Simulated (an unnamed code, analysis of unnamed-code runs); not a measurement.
## LiCl (Fm-3m): the host for defect calculations

Before any defect goes in: LiCl (Fm-3m) at rest, and how it screens a charge.

Program: the unnamed code. Level of theory: plane-wave PAW DFT, LDA; relaxation of the host's cell and atoms, in the first sound run; inputs show where later runs differ. Results are calculated unless marked as measured.

The structure was built from a prototype and need not be the compound's stable phase.

### 1. Set-up

The structure is cubic, space group Fm-3m (No. 225). The conventional cell has a = 5.066 Å, b = 5.066 Å, c = 5.066 Å, α = 90.00°, β = 90.00°, γ = 90.00°. Nearest to Li lie 6 Cl at 2.53 Å. Nearest to Cl lie 6 Li at 2.53 Å. Farther neighbours and most contacts between anions are not listed.

### 2. Host cell relaxation

Lattice and positions are set free, within the symmetry that the program keeps.

The input, cell/input.yaml:

```yaml
crystal:
  lattice:
    - [0.0, 2.5331772, 2.5331772]
    - [2.5331772, 0.0, 2.5331772]
    - [2.5331772, 2.5331772, 0.0]
  atoms:
    - { symbol: Li, position: [0.0, 0.0, 0.0] }
    - { symbol: Cl, position: [0.5, 0.5, 0.5] }
basis:
  ecutwfc: 420
  xc_grid: 2
hamiltonian:
  xc: lda
kpoints:
  mp_grid: { grid: [9, 9, 9] }
scf:
  occupations: { method: fixed }
  max_iter: 100
relax:
  f_tol: 0.005
  max_steps: 60
  cell: {}
output:
  forces: true
  stress: true
checkpoint:
  write: "../cell.run"
  compress: false
  write_wavefunctions: false
  write_every: 100000
```

The run is started by

```bash
$ dft run input.yaml --threads 4 --pin off --max-ram 7536MiB --backend cpu --events-out ev --progress --plain --runs-dir out
```

Numbers of over 12 decimals in the logs are rounded to 6 here.

The log of the run:

```text
[... repeated set-up lines and file paths are left out, and long positions are rounded to six places ...]
Engine: dft, aarch64-unknown-linux-gnu
Pseudopotentials: kind: paw
Pseudopotential: Li, paw, valence charge 3, recommended cutoff 420 eV (normal), Li.paw
Pseudopotential: Cl, paw, valence charge 7, recommended cutoff 420 eV (normal), Cl.paw
Functional definition: SPW92
  exchange = slater_x
  correlation = pw_c
Crystal: 2 atoms, lattice volume = 32.511 Å³
Basis set: ecut = 420 eV, 609 PW (Γ), exchange–correlation on 48×48×48 points (8 copies of the dense FFT grid, shifted against one another)
Bands: 9, of which v1, the nominal top of the filled ones, is band 5 counted from 1 (4 counted from 0)
Symmetry: 48 space group operations
Space group: Fm-3m (ITA 225), of the structure as read, at distance tolerance 3.2e-5 Å
k-points: 35 of 729
Non-local potential: Li, projectors of the file, l = 0: 3, l = 1: 2, l = 2: 1
Non-local potential: Cl, projectors of the file, l = 0: 2, l = 1: 2, l = 2: 2
PAW form: soft (Blöchl's): semilocal exchange-correlation on the pseudo side does not see the compensation charge
PAW frozen core: Cl, regenerated for the run's functional, and the local potential with it (the file was generated under x = pbe(κ = 0.804, μ = 0.219515), c = pbe(β = 0.066725))
PAW one-centre angular grid: Li, 110 points (default); XC on 64 Gauss nodes
PAW one-centre angular grid: Cl, 110 points (default); XC on 64 Gauss nodes
Initial density: superposition of atomic densities (neutral atoms: chi_scale 0, normalization atom), corrected by the library's trained network
Initial wavefunctions: pseudopotential atomic-orbital guess
Functional: x = slater, c = lda
SCF iter   1: F=—  HF=-1249.470801 eV  |F-HF|=—  |Δ(HF+E_count)|=         —  Δρ=7.03e-3  dr2=1.25e-2  ethr=1.77e-3  ⟨swp⟩=4.3  Hψ=1866  notcnv=0  defer=53
preconditioner: auto → none  [insulator: Δε(μ)=6.152 eV  Ē_g=13.986 eV  n_scr=8 (ndim 8)  ℏωp=18.4 eV  f_vac=0.000  ε∞_Penn≈2.7]
SCF iter   2: F=—  HF=-1249.463647 eV  |F-HF|=—  |Δ(HF+E_count)|=   7.15e-3  Δρ=3.06e-3  dr2=1.28e-3  ethr=1.25e-4  ⟨swp⟩=3.0  Hψ=846  notcnv=0  defer=63
SCF iter   3: F=—  HF=-1249.462630 eV  |F-HF|=—  |Δ(HF+E_count)|=   1.02e-3  Δρ=6.31e-4  dr2=1.47e-4  ethr=1.28e-5  ⟨swp⟩=2.0  Hψ=564  notcnv=0  defer=65
SCF iter   4: F=—  HF=-1249.462578 eV  |F-HF|=—  |Δ(HF+E_count)|=   5.25e-5  Δρ=9.31e-5  dr2=1.31e-6  ethr=1.47e-6  ⟨swp⟩=2.7  Hψ=487  notcnv=0  defer=4
SCF iter   5: F=—  HF=-1249.462577 eV  |F-HF|=—  |Δ(HF+E_count)|=   8.72e-7  Δρ=4.44e-6  dr2=4.01e-9  ethr=1.31e-8  ⟨swp⟩=2.9  Hψ=482  notcnv=0
SCF iter   6: F=-1249.462577 eV  HF=-1249.462577 eV  |F-HF|=4.09e-12  |Δ(HF+E_count)|=  5.76e-10  Δρ=5.30e-7  dr2=2.56e-11  ethr=4.01e-11  ⟨swp⟩=1.4  Hψ=914  notcnv=0
SCF 1 converged in 6 iterations: F = -1249.462577 eV  dr2 = 2.56e-11
  greatest PAW one-centre occupation: 1.000 electrons in one spin orbital (limit 2), on the Li atom at site 0 (counted from 0), in its partial waves of l = 0
relax step   1: F+E_penalty+E_count = -1249.46257695 eV  Δ(F+E_penalty+E_count) = +0.000e0 eV  max|allowed force component| = 2.773e-30 eV/Å  Δτ_max = 0.0000 Å  P = -2.182 GPa  Ω = 32.511 Å³  (6 SCF iters, dr2 threshold 1.00e-7 eV, accepted)
[... the SCF cycles and remarks between the steps are left out from here to the last step ...]
relax step   2: F+E_penalty+E_count = -1249.47475893 eV  Δ(F+E_penalty+E_count) = -1.218e-2 eV  max|allowed force component| = 2.260e-30 eV/Å  Δτ_max = 0.0000 Å  P = -0.820 GPa  Ω = 31.236 Å³  energy of the carried Pulay correction = +3.689e-5 eV  (4 SCF iters, dr2 threshold 2.00e-7 eV, accepted)
relax step   3: F+E_penalty+E_count = -1249.47645163 eV  Δ(F+E_penalty+E_count) = -1.693e-3 eV  max|allowed force component| = 1.635e-30 eV/Å  Δτ_max = 0.0000 Å  P = +0.095 GPa  Ω = 30.516 Å³  energy of the carried Pulay correction = +5.838e-5 eV  (4 SCF iters, dr2 threshold 2.00e-7 eV, accepted)
relax step   4: F+E_penalty+E_count = -1249.47647046 eV  Δ(F+E_penalty+E_count) = -1.883e-5 eV  max|allowed force component| = 1.726e-30 eV/Å  Δτ_max = 0.0000 Å  P = -0.003 GPa  Ω = 30.589 Å³  energy of the carried Pulay correction = +5.617e-5 eV  (3 SCF iters, dr2 threshold 2.26e-8 eV, accepted)
Initial wavefunctions: pseudopotential atomic-orbital guess (no wavefunctions were taken with the density)
iter 1 solved again at ethr=1.36e-8 eV; its pass at ethr=3.10e-3 eV (dr2=1.36e-6 eV) is discarded
SCF iter   1: F=—  HF=-1249.476414 eV  |F-HF|=—  |Δ(HF+E_count)|=         —  Δρ=2.42e-5  dr2=2.57e-8  ethr=1.36e-8  ⟨swp⟩=3.0  Hψ=2812  notcnv=0  defer=65
SCF iter   2: F=—  HF=-1249.476414 eV  |F-HF|=—  |Δ(HF+E_count)|=  1.89e-10  Δρ=1.23e-5  dr2=5.27e-9  ethr=2.57e-10  ⟨swp⟩=2.1  Hψ=492  notcnv=0  defer=65
SCF iter   3: F=—  HF=-1249.476414 eV  |F-HF|=—  |Δ(HF+E_count)|=   2.04e-9  Δρ=1.79e-6  dr2=6.82e-10  ethr=5.27e-11  ⟨swp⟩=2.0  Hψ=354  notcnv=0  defer=65
SCF iter   4: F=-1249.476414 eV  HF=-1249.476414 eV  |F-HF|=2.27e-13  |Δ(HF+E_count)|=  2.07e-10  Δρ=3.12e-7  dr2=6.05e-12  ethr=1.00e-12  ⟨swp⟩=4.0  Hψ=1357  notcnv=0
SCF 5 converged in 4 iterations: F = -1249.476414 eV  dr2 = 6.05e-12
relax step   5: F+E_penalty+E_count = -1249.47641357 eV  Δ(F+E_penalty+E_count) = +5.689e-5 eV  max|allowed force component| = 1.122e-30 eV/Å  Δτ_max = 0.0000 Å  P = -0.003 GPa  Ω = 30.589 Å³  stress off target by 2.73e-3 GPa  SCF on the basis re-selected at this cell (its energy is not comparable with the rows above)  (4 SCF iters)
basis re-selected at this cell: Δ(F+E_penalty+E_count) = +5.689e-5 eV, ΔP = +0.001 GPa vs the last step (what re-selecting the basis moved, of the pressure what is left beyond the Pulay correction that the steps carried, after the strain that the cell walked [...]
SCF converged after 4 iterations
Free energy (F): -1249.476414 eV
Harris-Foulkes:  -1249.476414 eV  (|F-HF|=2.27e-13)
Internal energy: -1249.476414 eV  (E = F + TS)
E sigma→0 (E₀):  -1249.476414 eV
Fermi energy:    2.394424 eV
--- Per-component energies (eV) ---
  E_band       = -95.828023
  E_kinetic    = 184.433493
  E_local      = -304.769405  (includes V_loc(G=0)·N_el)
  E_nonlocal   = -2.702739
  E_hartree    = 86.803205
  E_xc         = -117.521047
  E_vxc        = -136.592908  (∫ρ·V_xc dr)
  E_paw        = -643.876448  (= ΣΔE_a)
  E_vpaw       = -9.803023  (= ΣTr[D̂ρ^β])
  E_aug_tail   = 0.000115  (compensation charges beyond the density's cutoff)
  E_ewald      = -452.034079
  E_core_change = 0.190492  (= ΣΔE_core)
  E_smearing   = -0.000000  (= −TS)
  E_closure    = 0.000000  (closes the sum)
  Σ components = -1249.476414   (vs F -1249.476414, Δ=0.00e0)
--- Forces (eV/Å), atoms counted from 1 ---
  atom   1  Li    -0.00000000     0.00000000     0.00000000
  atom   2  Cl     0.00000000    -0.00000000     0.00000000
  max |Σ_I F_I| component: 1.96e-30 eV/Å
--- Stress (GPa, compression-positive) ---
       -0.002728      -0.000000      -0.000000
       -0.000000      -0.002728       0.000000
       -0.000000      -0.000000      -0.002728
  P = ⅓ Tr σ = -0.0027 GPa (-0.027 kbar)
--- Relaxed structure (4 steps of the walk, 4 accepted, 1 SCFs on fresh bases) ---
  F+E_penalty+E_count = -1249.47641357 eV   max|allowed force component| = 1.122e-30 eV/Å   (the final SCF, on the basis selected at the relaxed cell)
  cell:  # Å, volume = 30.5889 Å³
    - [0, 2.482245, 2.482245]
    - [2.482245, 0, 2.482245]
    - [2.482245, 2.482245, 0]
  atoms:
    - { symbol: Li, position: [0, 0, 0] }
    - { symbol: Cl, position: [0.5, 0.5, 0.5] }
```

Run time: 1.4 s. Hardware: 4 threads of Arm Neoverse V2, shared host; peak memory 0.28 GiB; 2.9 s of CPU time.

The steps of the relaxation:

```
step  energy less that of the first step (eV)  largest force component (eV/Å)  pressure (GPa)  volume (Å³)
   1                                   0.0000                          0.0000           -2.18        32.51
   2                                  -0.0122                          0.0000           -0.82        31.24
   3                                  -0.0139                          0.0000            0.10        30.52
   4                                  -0.0139                          0.0000            0.00        30.59
  5*                                  -0.0138                          0.0000            0.00        30.59
```

Relaxation steps marked * repeat the geometry before them on a plane-wave basis chosen anew for their cell, so energy and pressure can jump there.

The run keeps the 48 symmetry operations that it works with, so distortions that break them were not tested.

```
conventional cell, symmetrised  before  after  change
                         a (Å)   5.066  4.964  -2.0 %
                         b (Å)   5.066  4.964  -2.0 %
                         c (Å)   5.066  4.964  -2.0 %
              volume (Å³/atom)   16.26  15.29  -5.9 %
```

Final coordinates:

```xyz
2
Lattice="0.0000 2.4822 2.4822 2.4822 0.0000 2.4822 2.4822 2.4822 0.0000" Properties=species:S:1:pos:R:3 pbc="T T T"
Li    0.0000    0.0000    0.0000
Cl    2.4822    2.4822    2.4822
```

Numbers from this step:

```
pressure : -0.002728 GPa
```

The relaxation ends with a pressure of 0.00 GPa.

### 3. Dielectric tensors of the host

The response to a uniform electric field gives the electronic dielectric tensor.

This step: plane-wave PAW DFPT, PBEsol; dielectric tensors, Born charges and zone-centre modes of the host (unnamed code).

The input, eps/input.yaml:

```yaml
crystal:
  lattice:
    - [0.0, 2.4822446798, 2.4822446798]
    - [2.4822446798, 0.0, 2.4822446798]
    - [2.4822446798, 2.4822446798, 0.0]
  atoms:
    - { symbol: Li, position: [0.0, 0.0, 0.0] }
    - { symbol: Cl, position: [0.5, 0.5, 0.5] }
basis:
  ecutwfc: 420
hamiltonian:
  xc: pbesol
kpoints:
  mp_grid: { grid: [8, 8, 8] }
scf:
  occupations: { method: fixed }
  max_iter: 100
phonons:
  method: dfpt
  dielectric: true
  rigid_motions: translations
```

The log of the run:

```text
[...]
Crystal: 2 atoms, lattice volume = 30.589 Å³
Basis set: ecut = 420 eV, 609 PW (Γ), exchange–correlation on 48×48×48 points (8 copies of the dense FFT grid, shifted against one another)
Bands: 9, of which v1, the nominal top of the filled ones, is band 5 counted from 1 (4 counted from 0)
Symmetry: 48 space group operations
k-points: 59 of 512 (irreducible under 8 space group operations, time reversal used)
[...]
SCF iter   1: F=—  HF=-1267.470593 eV  |F-HF|=—  |Δ(HF+E_count)|=         —  Δρ=4.10e-3  dr2=6.48e-3  ethr=1.77e-3  ⟨swp⟩=5.0  Hψ=3356  notcnv=0  defer=99
[...]
SCF iter   6: F=-1267.468098 eV  HF=-1267.468098 eV  |F-HF|=9.32e-12  |Δ(HF+E_count)|=  3.68e-10  Δρ=3.32e-7  dr2=2.21e-11  ethr=1.00e-12  ⟨swp⟩=7.2  Hψ=2998  notcnv=0
SCF 1 converged in 6 iterations: F = -1267.468098 eV  dr2 = 2.21e-11
[...]
DFPT response loops at Γ: preconditioner auto → none (the input reference at scf.mixing.eps_inf says where Resta's filter doesn't serve); β = 0.50; Broyden in place of MSR1
SCF converged after 6 iterations
Free energy (F): -1267.468098 eV
[...]
Internal energy: -1267.468098 eV  (E = F + TS)
E sigma→0 (E₀):  -1267.468098 eV
Fermi energy:    2.553444 eV
[...]
--- Band table (eV; the first three rows and the last of 59) ---
[...]
[... further k-points left out ...]
--- Phonons (Γ-DFPT): 2 representative perturbations + reference, on 59 of 512 k-points (Σ response iterations 8) ---
  k mesh reduced under 8 symmetry operations, with k and −k counted as one. Each operation leaves every solved perturbation unchanged. A smaller set is not considered because the run solves the response to a homogeneous field
  ASR residual: 2.514e-4 → 0.000e0 eV/Å²; symmetrization residual: 3.097e-7 eV/Å²
  ASR residual per site (eV/Å²): 1.00e-5 2.51e-4
  Γ frequencies (cm⁻¹): 0.00 0.00 0.00 245.50 245.50 245.50
  ε∞ (high-frequency dielectric tensor):
        3.154780    -0.000000     0.000000
        0.000000     3.154780    -0.000000
        0.000000     0.000000     3.154780
  ε⁰ (static dielectric tensor: ions relaxed, cell fixed):
        9.363477    -0.000000     0.000000
        0.000000     9.363477     0.000000
        0.000000     0.000000     9.363477
  ε⁰ − ε∞ (ionic part):
        6.208698     0.000000     0.000000
        0.000000     6.208698     0.000000
        0.000000     0.000000     6.208698
  softest optical mode at Γ: 245.50 cm⁻¹; the repairs (sum rule, projections) moved no ω² at Γ by more than (1.41 cm⁻¹)²
  Born effective charges Z* (e; rows j = field, columns β = displacement):
    site 0:
         1.16194    0.00000    0.00000
        -0.00000    1.16194    0.00000
         0.00000   -0.00000    1.16194
    site 1:
        -1.16194   -0.00000   -0.00000
         0.00000   -1.16194   -0.00000
         0.00000    0.00000   -1.16194
  Z* charge neutrality: 4.746e-6 e pre-enforcement
  k-mesh period / interband length: 28.1 Å / 1.32 Å = 21.20 at k = (0.0000, 0.0000, -0.5000), direct gap 6.936 eV — 14 or more, which is no proof of convergence
  optical modes at Γ without the LO–TO term, one row a degenerate level:
      ω (cm⁻¹)  modes    IR ((D/Å)²/amu)
        245.50      3            16.1004
  optical modes at Γ + LO–TO along q̂ = [1.0000, 0.0000, 0.0000]:
      ω (cm⁻¹)  modes    IR ((D/Å)²/amu)
        245.50      2            10.7336
        422.95      1             5.3668
  optical modes at Γ + LO–TO along q̂ = [0.0000, 1.0000, 0.0000]:
      ω (cm⁻¹)  modes    IR ((D/Å)²/amu)
        245.50      2            10.7336
        422.95      1             5.3668
  optical modes at Γ + LO–TO along q̂ = [0.0000, 0.0000, 1.0000]:
      ω (cm⁻¹)  modes    IR ((D/Å)²/amu)
        245.50      2            10.7336
        422.95      1             5.3668
```

Wall time 1.6 s (4 threads); peak memory 0.34 GiB; 5.6 s of CPU time.

Electronic dielectric tensor:

```
3.15 0.00 0.00
0.00 3.15 0.00
0.00 0.00 3.15
```

Static dielectric tensor:

```
9.36 0.00 0.00
0.00 9.36 0.00
0.00 0.00 9.36
```

The electronic dielectric tensor is isotropic, 3.15. The static dielectric tensor is isotropic, 9.36.

(Part 1 of 2 ends here.)

[Logs are printed without paths, hosts, clocks, repeated set-up lines and the standing remarks that a program may print on its own settings, such as how far it seeks lower states.]

[Hosts, paths, dates, database ids (printed as entryN), source tags and the programs' standing remarks are cut or masked in the printed files.]

[Runs of the host that timed out are not shown.]

[For some hosts the program warned that the k-mesh of the response run may be too coarse for force constants and the static dielectric constant; such warnings are not always shown.]
